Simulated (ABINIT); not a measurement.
# Be2C (Fm-3m): a self-consistent loop beyond G0W0, cycle by cycle, part 2 of 3

Aim: iterate the self-energy on Be2C (Fm-3m) and follow the gap from cycle to cycle.

ABINIT 10.8.3; PBE and many-body steps on it, plane waves. Known limits of the many-body steps: not at the basis limit; coarse k mesh.

So far. Step 5 (evGW0, cycle 1): Against G0W0 in ABINIT (4×4×4 mesh, 30 bands, screening to 130.6 eV, Godby-Needs plasmon pole), the gap moves by +0.095 eV. This first cycle still uses the starting levels; it takes the full correction, at all points of the mesh, and its linearised value is 1.644 eV. Step 6 (evGW0, cycle 2): Against the cycle before, the gap moves by −0.014 eV.

The database entry behind the starting cell differs from later determinations by our own check (0.1 to 0.3 % short, probably kX units), so it need not match the best structure at ambient conditions.

## (7) evGW0, cycle 3

Level of this step: evGW0 on PBE, plane waves, norm-conserving pseudopotentials (ABINIT).

File run.abi:

```
acell 3*1.0 Angstrom
rprim 
  -0.000000000000 2.165000000000 2.165000000000
  2.165000000000 0.000000000000 2.165000000000
  2.165000000000 2.165000000000 -0.000000000000
ntypat 2
znucl 4 6
natom 3
typat 1 1 2
xred 
  0.250000000000 0.250000000000 0.250000000000
  0.750000000000 0.750000000000 0.750000000000
  0.000000000000 0.000000000000 0.000000000000
pp_dirpath "pseudos"
pseudos "Be.upf, C.upf"
ecut 38
ngkpt 4 4 4
nshiftk 1
shiftk 0 0 0
kptopt 1
chksymbreak 0
istwfk *1
occopt 1
irdwfk 1
optdriver 4
nband 30
gwcalctyp 10
ecutsigx 38
symsigma 1
nkptgw 8
kptgw 
  0.0000000000 0.0000000000 0.0000000000
  0.2500000000 0.0000000000 0.0000000000
  0.5000000000 0.0000000000 0.0000000000
  0.2500000000 0.2500000000 0.0000000000
  0.5000000000 0.2500000000 0.0000000000
  -0.2500000000 0.2500000000 0.0000000000
  0.5000000000 0.5000000000 0.0000000000
  -0.2500000000 0.5000000000 0.2500000000
bdgw 
  1 10
  1 10
  1 10
  1 10
  1 10
  1 10
  1 10
  1 10
ecuteps 4.8
irdscr 1
ppmodel 1
irdqps 1
indata_prefix "in"
outdata_prefix "out"
tmpdata_prefix "tmp"
```

Command:

```bash
$ OMP_NUM_THREADS=1 mpirun -n 4 abinit run.abi > log
```

Output:

```text
.Version 10.8.3 of ABINIT. v10.8.2 released Aug 2026.

 Symmetries : space group Fm -3 m (#225); Bravais cF (face-center cubic)
[... echo of the input left out ...]
== DATASET  1 ==================================================================
-   mpi_nproc: 4, omp_nthreads: 1 (-1 if OMP is not activated)

--- !DatasetInfo
iteration_state: {dtset: 1, }
dimensions: {natom: 3, nkpt: 8, mband: 30, nsppol: 1, nspinor: 1, nspden: 1, mpw: 1540, }
cutoff_energies: {ecut:  38.0, pawecutdg:  -1.0, }
[...]
.  kptgw no:  3; Maximum DeltaE = (  -0.014  -0.000) for band index:  4
[...]
.  kptgw no:  7; Maximum DeltaE = (   0.047  -0.001) for band index:  9
.  kptgw no:  8; Maximum DeltaE = (  -0.014   0.004) for band index:  3

== END DATASET(S) ==============================================================
================================================================================

 -outvars: echo values of variables after computation  --------
           etotal      0.0000000000E+00
            nband          30
             nkpt           8
          spgroup         225
 [... the other variables as echoed above ...]

 Calculation completed.
```

Wall time 13 s (4 MPI ranks of Arm Neoverse N1, shared host); peak memory 0.62 GiB; 51 s of CPU time.

This step gave:

| Quantity | Value |
| --- | --- |
| quasiparticle gap on the mesh | 1.722 eV |
| gap of the density functional on the mesh | 1.174 eV |
| k of the valence top | 0, 0, 0 |
| k of the conduction bottom | 0.5, 0.5, 0 |
| least direct quasiparticle gap on the computed points | 5.224 eV |

Against the cycle before, the gap moves by −0.003 eV.

## (8) Screening, 4×4×4 mesh, 30 bands, screening to 130.6 eV

This step: RPA screening on PBE, plane waves, norm-conserving pseudopotentials.

File run.abi:

```
acell 3*1.0 Angstrom
rprim 
  -0.000000000000 2.165000000000 2.165000000000
  2.165000000000 0.000000000000 2.165000000000
  2.165000000000 2.165000000000 -0.000000000000
ntypat 2
znucl 4 6
natom 3
typat 1 1 2
xred 
  0.250000000000 0.250000000000 0.250000000000
  0.750000000000 0.750000000000 0.750000000000
  0.000000000000 0.000000000000 0.000000000000
pp_dirpath "pseudos"
pseudos "Be.upf, C.upf"
ecut 38
ngkpt 4 4 4
nshiftk 1
shiftk 0 0 0
kptopt 1
chksymbreak 0
istwfk *1
occopt 1
irdwfk 1
optdriver 3
nband 30
ecuteps 4.8
inclvkb 2
awtr 1
symchi 1
gwcalctyp 10
mbpt_sciss 1.224 eV
nqptdm 1
qptdm 
  0 0 0
indata_prefix "in"
outdata_prefix "out"
tmpdata_prefix "tmp"
```

Output:

```text
.Version 10.8.3 of ABINIT. v10.8.2 released Aug 2026.

 Symmetries : space group Fm -3 m (#225); Bravais cF (face-center cubic)
[... echo of the input left out ...]
== DATASET  1 ==================================================================
-   mpi_nproc: 4, omp_nthreads: 1 (-1 if OMP is not activated)

--- !DatasetInfo
iteration_state: {dtset: 1, }
dimensions: {natom: 3, nkpt: 8, mband: 30, nsppol: 1, nspinor: 1, nspden: 1, mpw: 1540, }
cutoff_energies: {ecut:  38.0, pawecutdg:  -1.0, }
electrons: {nelect:   1.20000000E+01, charge:   0.00000000E+00, occopt:   1.00000000E+00, tsmear:   1.00000000E-02, }

 SCREENING: Calculation of the susceptibility and dielectric matrices

 Based on a program developped by R.W. Godby, V. Olevano, G. Onida, and L. Reining.
 Incorporated in ABINIT by V. Olevano, G.-M. Rignanese, and M. Torrent.
.Using double precision arithmetic ; gwpc =  8

[... cell and pseudopotentials left out ...]
--------------------------------------------------------------------------------

 ==== K-mesh for the wavefunctions ====
 Number of points in the irreducible wedge :     8
[... list of points left out ...]
 Together with 48 symmetry operations and time-reversal symmetry
 yields    64 points in the full Brillouin Zone.

 ==== Q-mesh for the screening function ====
 Number of points in the irreducible wedge :     8
[... list of points left out ...]
 Together with 48 symmetry operations and time-reversal symmetry
 yields    64 points in the full Brillouin Zone.

 setmesh: FFT mesh size selected  =    24x   24x   24
          total number of points  =        13824

 vcoul_init : cutoff-mode = AUXILIARY_FUNCTION
 q-points for optical limit:   1
     1)      0.000010    0.000020    0.000030

 Dielectric matrix will be calculated only for some
 selected q points provided by the user through the input variables
 nqptdm and qptdm

- screening: taking advantage of time-reversal symmetry
- Maximum band index for partially occupied states nbvw = 6
- Remaining bands to be divided among processors   nbcw = 24
- Number of bands treated by each node ~6

 rdqps: reading QP wavefunctions of the previous step
        looking for file in_QPS
 file not found, 1st iteration initialized with KS eigenelements

 screening : performing a first self-consistency
 update of the energies in W by a scissor operator
 applying a scissor operator of [eV] :   1.224

 Number of electrons calculated from density =   12.0000; Expected =   12.0000
 average of density, n =  0.087616
 r_s =    1.3967
 omega_plasma =   28.5526 [eV]

 calculating chi0 at frequencies [eV] :
  1    0.000000E+00    0.000000E+00
  2    0.000000E+00    2.855263E+01

--------------------------------------------------------------------------------
  q-point number  1        q = ( 0.000000, 0.000000, 0.000000) [r.l.u.]
--------------------------------------------------------------------------------
[... chi0 elements left out ...]
 For q-point:  0.000010 0.000020 0.000030
  dielectric constant =   7.2238
  dielectric constant without local fields =   7.8082

  Average fulfillment of the sum rule on Im[epsilon] for q-point    1 :     53.33  [%]
[... wings left out ...]
== END DATASET(S) ==============================================================
================================================================================

 -outvars: echo values of variables after computation  --------
           etotal      0.0000000000E+00
            nband          30
             nkpt           8
          spgroup         225
 [... the other variables as echoed above ...]

 Calculation completed.
```

The job ended after 2.7 s (4 MPI ranks; peak memory 0.1 GiB; 11 s of CPU time).

Numbers from this step:

| Property | Result |
| --- | --- |
| ε∞ with local fields, on this mesh, along the program's q direction | 7.224 |
| the same without local fields | 7.808 |
| plasma frequency | 28.55 eV |
| plane waves in the screening matrix | 65 |

This screening uses the functional's bands under a rigid shift, the mean opening of the cycle before.

## (9) Screening, 4×4×4 mesh, 30 bands, screening to 130.6 eV

This step: RPA screening on PBE from quasiparticle energies, plane waves, norm-conserving pseudopotentials.

run.abi: that of step 8 with these lines changed.

```diff
@@ -30,7 +30,13 @@
 symchi 1
+irdqps 1
 gwcalctyp 10
-mbpt_sciss 1.224 eV
-nqptdm 1
+nqptdm 7
 qptdm 
-  0 0 0
+  0.2500000000 0.0000000000 0.0000000000
+  0.5000000000 0.0000000000 0.0000000000
+  0.2500000000 0.2500000000 0.0000000000
+  0.5000000000 0.2500000000 0.0000000000
+  -0.2500000000 0.2500000000 0.0000000000
+  0.5000000000 0.5000000000 0.0000000000
+  -0.2500000000 0.5000000000 0.2500000000
 indata_prefix "in"
```

File mrgscr.stdin:

```
2
merged
q0_SCR
out_SCR
1
```

Command:

```bash
$ OMP_NUM_THREADS=1 mpirun -n 4 abinit run.abi > log; mrgscr < mrgscr.stdin
```

Output:

```text
.Version 10.8.3 of ABINIT. v10.8.2 released Aug 2026.

 Symmetries : space group Fm -3 m (#225); Bravais cF (face-center cubic)
[... echo of the input left out ...]
== DATASET  1 ==================================================================
-   mpi_nproc: 4, omp_nthreads: 1 (-1 if OMP is not activated)

--- !DatasetInfo
iteration_state: {dtset: 1, }
dimensions: {natom: 3, nkpt: 8, mband: 30, nsppol: 1, nspinor: 1, nspden: 1, mpw: 1540, }
cutoff_energies: {ecut:  38.0, pawecutdg:  -1.0, }
[...]
q-point number  1        q = ( 0.250000, 0.000000, 0.000000) [r.l.u.]
--------------------------------------------------------------------------------
[... chi0 elements left out ...]
  Average fulfillment of the sum rule on Im[epsilon] for q-point    2 :     77.27  [%]

--------------------------------------------------------------------------------
  q-point number  2        q = ( 0.500000, 0.000000, 0.000000) [r.l.u.]
--------------------------------------------------------------------------------
[... chi0 elements left out ...]
  Average fulfillment of the sum rule on Im[epsilon] for q-point    3 :     68.36  [%]

 [... 5 further q-points ...]
```

It took 4.8 s on 4 MPI ranks; peak memory 0.36 GiB; 19 s of CPU time.

Numbers from this step:

* plasma frequency: 28.55 eV
* plane waves in the screening matrix: 65

This screening reads the quasiparticle levels of the cycle before.

## (10) evGW, cycle 1

This step: evGW on PBE, plane waves, norm-conserving pseudopotentials.

run.abi: that of step 9 with these lines changed.

```diff
@@ -24,12 +24,10 @@
 irdwfk 1
-optdriver 3
+optdriver 4
 nband 30
-ecuteps 4.8
-inclvkb 2
-awtr 1
-symchi 1
-irdqps 1
 gwcalctyp 10
-nqptdm 7
-qptdm 
+ecutsigx 38
+symsigma 1
+nkptgw 8
+kptgw 
+  0.0000000000 0.0000000000 0.0000000000
   0.2500000000 0.0000000000 0.0000000000
@@ -41,2 +39,15 @@
   -0.2500000000 0.5000000000 0.2500000000
+bdgw 
+  1 10
+  1 10
+  1 10
+  1 10
+  1 10
+  1 10
+  1 10
+  1 10
+ecuteps 4.8
+irdscr 1
+ppmodel 1
+irdqps 1
 indata_prefix "in"
```

Command:

```bash
$ OMP_NUM_THREADS=1 mpirun -n 4 abinit run.abi > log
```

Output:

```text
.Version 10.8.3 of ABINIT. v10.8.2 released Aug 2026.

 Symmetries : space group Fm -3 m (#225); Bravais cF (face-center cubic)
[... echo of the input left out ...]
== DATASET  1 ==================================================================
-   mpi_nproc: 4, omp_nthreads: 1 (-1 if OMP is not activated)

--- !DatasetInfo
iteration_state: {dtset: 1, }
dimensions: {natom: 3, nkpt: 8, mband: 30, nsppol: 1, nspinor: 1, nspden: 1, mpw: 1540, }
cutoff_energies: {ecut:  38.0, pawecutdg:  -1.0, }
[...]
.  kptgw no:  3; Maximum DeltaE = (  -0.231   0.008) for band index:  3
[...]
.  kptgw no:  7; Maximum DeltaE = (  -0.218  -0.011) for band index:  3
.  kptgw no:  8; Maximum DeltaE = (  -0.209   0.008) for band index:  3

== END DATASET(S) ==============================================================
================================================================================

 -outvars: echo values of variables after computation  --------
           etotal      0.0000000000E+00
            nband          30
             nkpt           8
          spgroup         225
 [... the other variables as echoed above ...]

 Calculation completed.
```

Run time: 13 s. Hardware: 4 MPI ranks; peak memory 0.62 GiB.

This step gave:

| Quantity | Value |
| --- | --- |
| quasiparticle gap on the mesh | 1.869 eV |
| gap of the density functional on the mesh | 1.174 eV |
| k of the valence top | 0, 0, 0 |
| k of the conduction bottom | 0.5, 0.5, 0 |
| least direct quasiparticle gap on the computed points | 5.387 eV |

Against G0W0 in ABINIT (4×4×4 mesh, 30 bands, screening to 130.6 eV, Godby-Needs plasmon pole), the gap moves by +0.225 eV.

## (11) Screening, 4×4×4 mesh, 30 bands, screening to 130.6 eV

This step: RPA screening on PBE, plane waves, norm-conserving pseudopotentials.

File run.abi:

```
acell 3*1.0 Angstrom
rprim 
  -0.000000000000 2.165000000000 2.165000000000
  2.165000000000 0.000000000000 2.165000000000
  2.165000000000 2.165000000000 -0.000000000000
ntypat 2
znucl 4 6
natom 3
typat 1 1 2
xred 
  0.250000000000 0.250000000000 0.250000000000
  0.750000000000 0.750000000000 0.750000000000
  0.000000000000 0.000000000000 0.000000000000
pp_dirpath "pseudos"
pseudos "Be.upf, C.upf"
ecut 38
ngkpt 4 4 4
nshiftk 1
shiftk 0 0 0
kptopt 1
chksymbreak 0
istwfk *1
occopt 1
irdwfk 1
optdriver 3
nband 30
ecuteps 4.8
inclvkb 2
awtr 1
symchi 1
gwcalctyp 10
mbpt_sciss 1.420 eV
nqptdm 1
qptdm 
  0 0 0
indata_prefix "in"
outdata_prefix "out"
tmpdata_prefix "tmp"
```

Output:

```text
.Version 10.8.3 of ABINIT. v10.8.2 released Aug 2026.

 Symmetries : space group Fm -3 m (#225); Bravais cF (face-center cubic)
[... echo of the input left out ...]
== DATASET  1 ==================================================================
-   mpi_nproc: 4, omp_nthreads: 1 (-1 if OMP is not activated)

--- !DatasetInfo
iteration_state: {dtset: 1, }
dimensions: {natom: 3, nkpt: 8, mband: 30, nsppol: 1, nspinor: 1, nspden: 1, mpw: 1540, }
cutoff_energies: {ecut:  38.0, pawecutdg:  -1.0, }
[...]
[... chi0 elements left out ...]
 For q-point:  0.000010 0.000020 0.000030
  dielectric constant =   7.0871
  dielectric constant without local fields =   7.6500

  Average fulfillment of the sum rule on Im[epsilon] for q-point    1 :     53.61  [%]
[... wings left out ...]
== END DATASET(S) ==============================================================
================================================================================

 -outvars: echo values of variables after computation  --------
           etotal      0.0000000000E+00
            nband          30
             nkpt           8
          spgroup         225
 [... the other variables as echoed above ...]

 Calculation completed.
```

Wall time 2.7 s (4 MPI ranks); peak memory 0.1 GiB; 11 s of CPU time.

This step gave:

```yaml
eps_infinity_with_local_fields_on_this_mesh_along_the_program_s_q_direction: 7.087
the_same_without_local_fields: 7.65
plasma_frequency: 28.55 eV
plane_waves_in_the_screening_matrix: 65
```

This screening uses the functional's bands under a rigid shift, the mean opening of the cycle before.

## (12) Screening, 4×4×4 mesh, 30 bands, screening to 130.6 eV

This step: RPA screening on PBE from quasiparticle energies, plane waves, norm-conserving pseudopotentials.

run.abi: that of step 11 with these lines changed.

```diff
@@ -30,7 +30,13 @@
 symchi 1
+irdqps 1
 gwcalctyp 10
-mbpt_sciss 1.420 eV
-nqptdm 1
+nqptdm 7
 qptdm 
-  0 0 0
+  0.2500000000 0.0000000000 0.0000000000
+  0.5000000000 0.0000000000 0.0000000000
+  0.2500000000 0.2500000000 0.0000000000
+  0.5000000000 0.2500000000 0.0000000000
+  -0.2500000000 0.2500000000 0.0000000000
+  0.5000000000 0.5000000000 0.0000000000
+  -0.2500000000 0.5000000000 0.2500000000
 indata_prefix "in"
```

mrgscr.stdin is that of step 9.

Command:

```bash
$ OMP_NUM_THREADS=1 mpirun -n 4 abinit run.abi > log; mrgscr < mrgscr.stdin
```

Output:

```text
.Version 10.8.3 of ABINIT. v10.8.2 released Aug 2026.

 Symmetries : space group Fm -3 m (#225); Bravais cF (face-center cubic)
[... echo of the input left out ...]
== DATASET  1 ==================================================================
-   mpi_nproc: 4, omp_nthreads: 1 (-1 if OMP is not activated)

--- !DatasetInfo
iteration_state: {dtset: 1, }
dimensions: {natom: 3, nkpt: 8, mband: 30, nsppol: 1, nspinor: 1, nspden: 1, mpw: 1540, }
cutoff_energies: {ecut:  38.0, pawecutdg:  -1.0, }
[...]
q-point number  1        q = ( 0.250000, 0.000000, 0.000000) [r.l.u.]
--------------------------------------------------------------------------------
[... chi0 elements left out ...]
  Average fulfillment of the sum rule on Im[epsilon] for q-point    2 :     78.16  [%]

--------------------------------------------------------------------------------
  q-point number  2        q = ( 0.500000, 0.000000, 0.000000) [r.l.u.]
--------------------------------------------------------------------------------
[... chi0 elements left out ...]
  Average fulfillment of the sum rule on Im[epsilon] for q-point    3 :     68.91  [%]

 [... 5 further q-points ...]
```

Elapsed: 4.8 s, on 4 MPI ranks; peak memory 0.36 GiB.

Numbers from this step:

* plasma frequency: 28.55 eV
* plane waves in the screening matrix: 65

This screening reads the quasiparticle levels of the cycle before.

## (13) evGW, cycle 2

This step: evGW on PBE, plane waves, norm-conserving pseudopotentials.

run.abi: that of step 12 with these lines changed.

```diff
@@ -24,12 +24,10 @@
 irdwfk 1
-optdriver 3
+optdriver 4
 nband 30
-ecuteps 4.8
-inclvkb 2
-awtr 1
-symchi 1
-irdqps 1
 gwcalctyp 10
-nqptdm 7
-qptdm 
+ecutsigx 38
+symsigma 1
+nkptgw 8
+kptgw 
+  0.0000000000 0.0000000000 0.0000000000
   0.2500000000 0.0000000000 0.0000000000
@@ -41,2 +39,15 @@
   -0.2500000000 0.5000000000 0.2500000000
+bdgw 
+  1 10
+  1 10
+  1 10
+  1 10
+  1 10
+  1 10
+  1 10
+  1 10
+ecuteps 4.8
+irdscr 1
+ppmodel 1
+irdqps 1
 indata_prefix "in"
```

Command:

```bash
$ OMP_NUM_THREADS=1 mpirun -n 4 abinit run.abi > log
```

Output:

```text
.Version 10.8.3 of ABINIT. v10.8.2 released Aug 2026.

 Symmetries : space group Fm -3 m (#225); Bravais cF (face-center cubic)
[... echo of the input left out ...]
== DATASET  1 ==================================================================
-   mpi_nproc: 4, omp_nthreads: 1 (-1 if OMP is not activated)

--- !DatasetInfo
iteration_state: {dtset: 1, }
dimensions: {natom: 3, nkpt: 8, mband: 30, nsppol: 1, nspinor: 1, nspden: 1, mpw: 1540, }
cutoff_energies: {ecut:  38.0, pawecutdg:  -1.0, }
[...]
.  kptgw no:  3; Maximum DeltaE = (  -0.029   0.000) for band index:  2
[...]
.  kptgw no:  7; Maximum DeltaE = (  -0.027  -0.000) for band index:  2
.  kptgw no:  8; Maximum DeltaE = (  -0.027   0.001) for band index:  1

== END DATASET(S) ==============================================================
================================================================================

 -outvars: echo values of variables after computation  --------
           etotal      0.0000000000E+00
            nband          30
             nkpt           8
          spgroup         225
 [... the other variables as echoed above ...]

 Calculation completed.
```

Elapsed: 13 s, on 4 MPI ranks; peak memory 0.62 GiB; 51 s of CPU time.

This step gave:

```yaml
quasiparticle_gap_on_the_mesh: 1.882 eV
gap_of_the_density_functional_on_the_mesh: 1.174 eV
k_of_the_valence_top: 0, 0, 0
k_of_the_conduction_bottom: 0.5, 0.5, 0
least_direct_quasiparticle_gap_on_the_computed_points: 5.403 eV
```

Against the cycle before, the gap moves by +0.013 eV.

## (14) Screening, 4×4×4 mesh, 30 bands, screening to 130.6 eV

This step: RPA screening on PBE, plane waves, norm-conserving pseudopotentials.

File run.abi:

```
acell 3*1.0 Angstrom
rprim 
  -0.000000000000 2.165000000000 2.165000000000
  2.165000000000 0.000000000000 2.165000000000
  2.165000000000 2.165000000000 -0.000000000000
ntypat 2
znucl 4 6
natom 3
typat 1 1 2
xred 
  0.250000000000 0.250000000000 0.250000000000
  0.750000000000 0.750000000000 0.750000000000
  0.000000000000 0.000000000000 0.000000000000
pp_dirpath "pseudos"
pseudos "Be.upf, C.upf"
ecut 38
ngkpt 4 4 4
nshiftk 1
shiftk 0 0 0
kptopt 1
chksymbreak 0
istwfk *1
occopt 1
irdwfk 1
optdriver 3
nband 30
ecuteps 4.8
inclvkb 2
awtr 1
symchi 1
gwcalctyp 10
mbpt_sciss 1.437 eV
nqptdm 1
qptdm 
  0 0 0
indata_prefix "in"
outdata_prefix "out"
tmpdata_prefix "tmp"
```

Output:

```text
.Version 10.8.3 of ABINIT. v10.8.2 released Aug 2026.

 Symmetries : space group Fm -3 m (#225); Bravais cF (face-center cubic)
[... echo of the input left out ...]
== DATASET  1 ==================================================================
-   mpi_nproc: 4, omp_nthreads: 1 (-1 if OMP is not activated)

--- !DatasetInfo
iteration_state: {dtset: 1, }
dimensions: {natom: 3, nkpt: 8, mband: 30, nsppol: 1, nspinor: 1, nspden: 1, mpw: 1540, }
cutoff_energies: {ecut:  38.0, pawecutdg:  -1.0, }
[...]
[... chi0 elements left out ...]
 For q-point:  0.000010 0.000020 0.000030
  dielectric constant =   7.0756
  dielectric constant without local fields =   7.6366

  Average fulfillment of the sum rule on Im[epsilon] for q-point    1 :     53.64  [%]
[... wings left out ...]
== END DATASET(S) ==============================================================
================================================================================

 -outvars: echo values of variables after computation  --------
           etotal      0.0000000000E+00
            nband          30
             nkpt           8
          spgroup         225
 [... the other variables as echoed above ...]

 Calculation completed.
```

Wall time 2.7 s (4 MPI ranks); peak memory 0.1 GiB.

This step gave:

| Property | Result |
| --- | --- |
| ε∞ with local fields, on this mesh, along the program's q direction | 7.076 |
| the same without local fields | 7.637 |
| plasma frequency | 28.55 eV |
| plane waves in the screening matrix | 65 |

This screening uses the functional's bands under a rigid shift, the mean opening of the cycle before.

[end of part 2 of 3]

[Paths, hosts, dates, memory and timing lines, banners, echoed tables and standing remarks are left out of the program output.]

[Logs are printed without paths, hosts, clocks, repeated set-up lines and the standing remarks that a program may print on its own settings, such as how far it seeks lower states.]

[Runs of the session that timed out or met a known fault of the program may be left out.]

[Hosts, paths, dates, database ids (printed as entryN), source tags and the programs' standing remarks are cut or masked in the printed files.]

[G0W0 gaps are taken among the corrected bands and points alone; a level outside them can change the order at an edge.]

[Where the unnamed code stands beside ABINIT at settings called matched, ABINIT's density can come from a denser mesh and the files from another edition; pairs whose starting gaps differed by over 0.03 eV were left out, so agreement reads better than it is.]
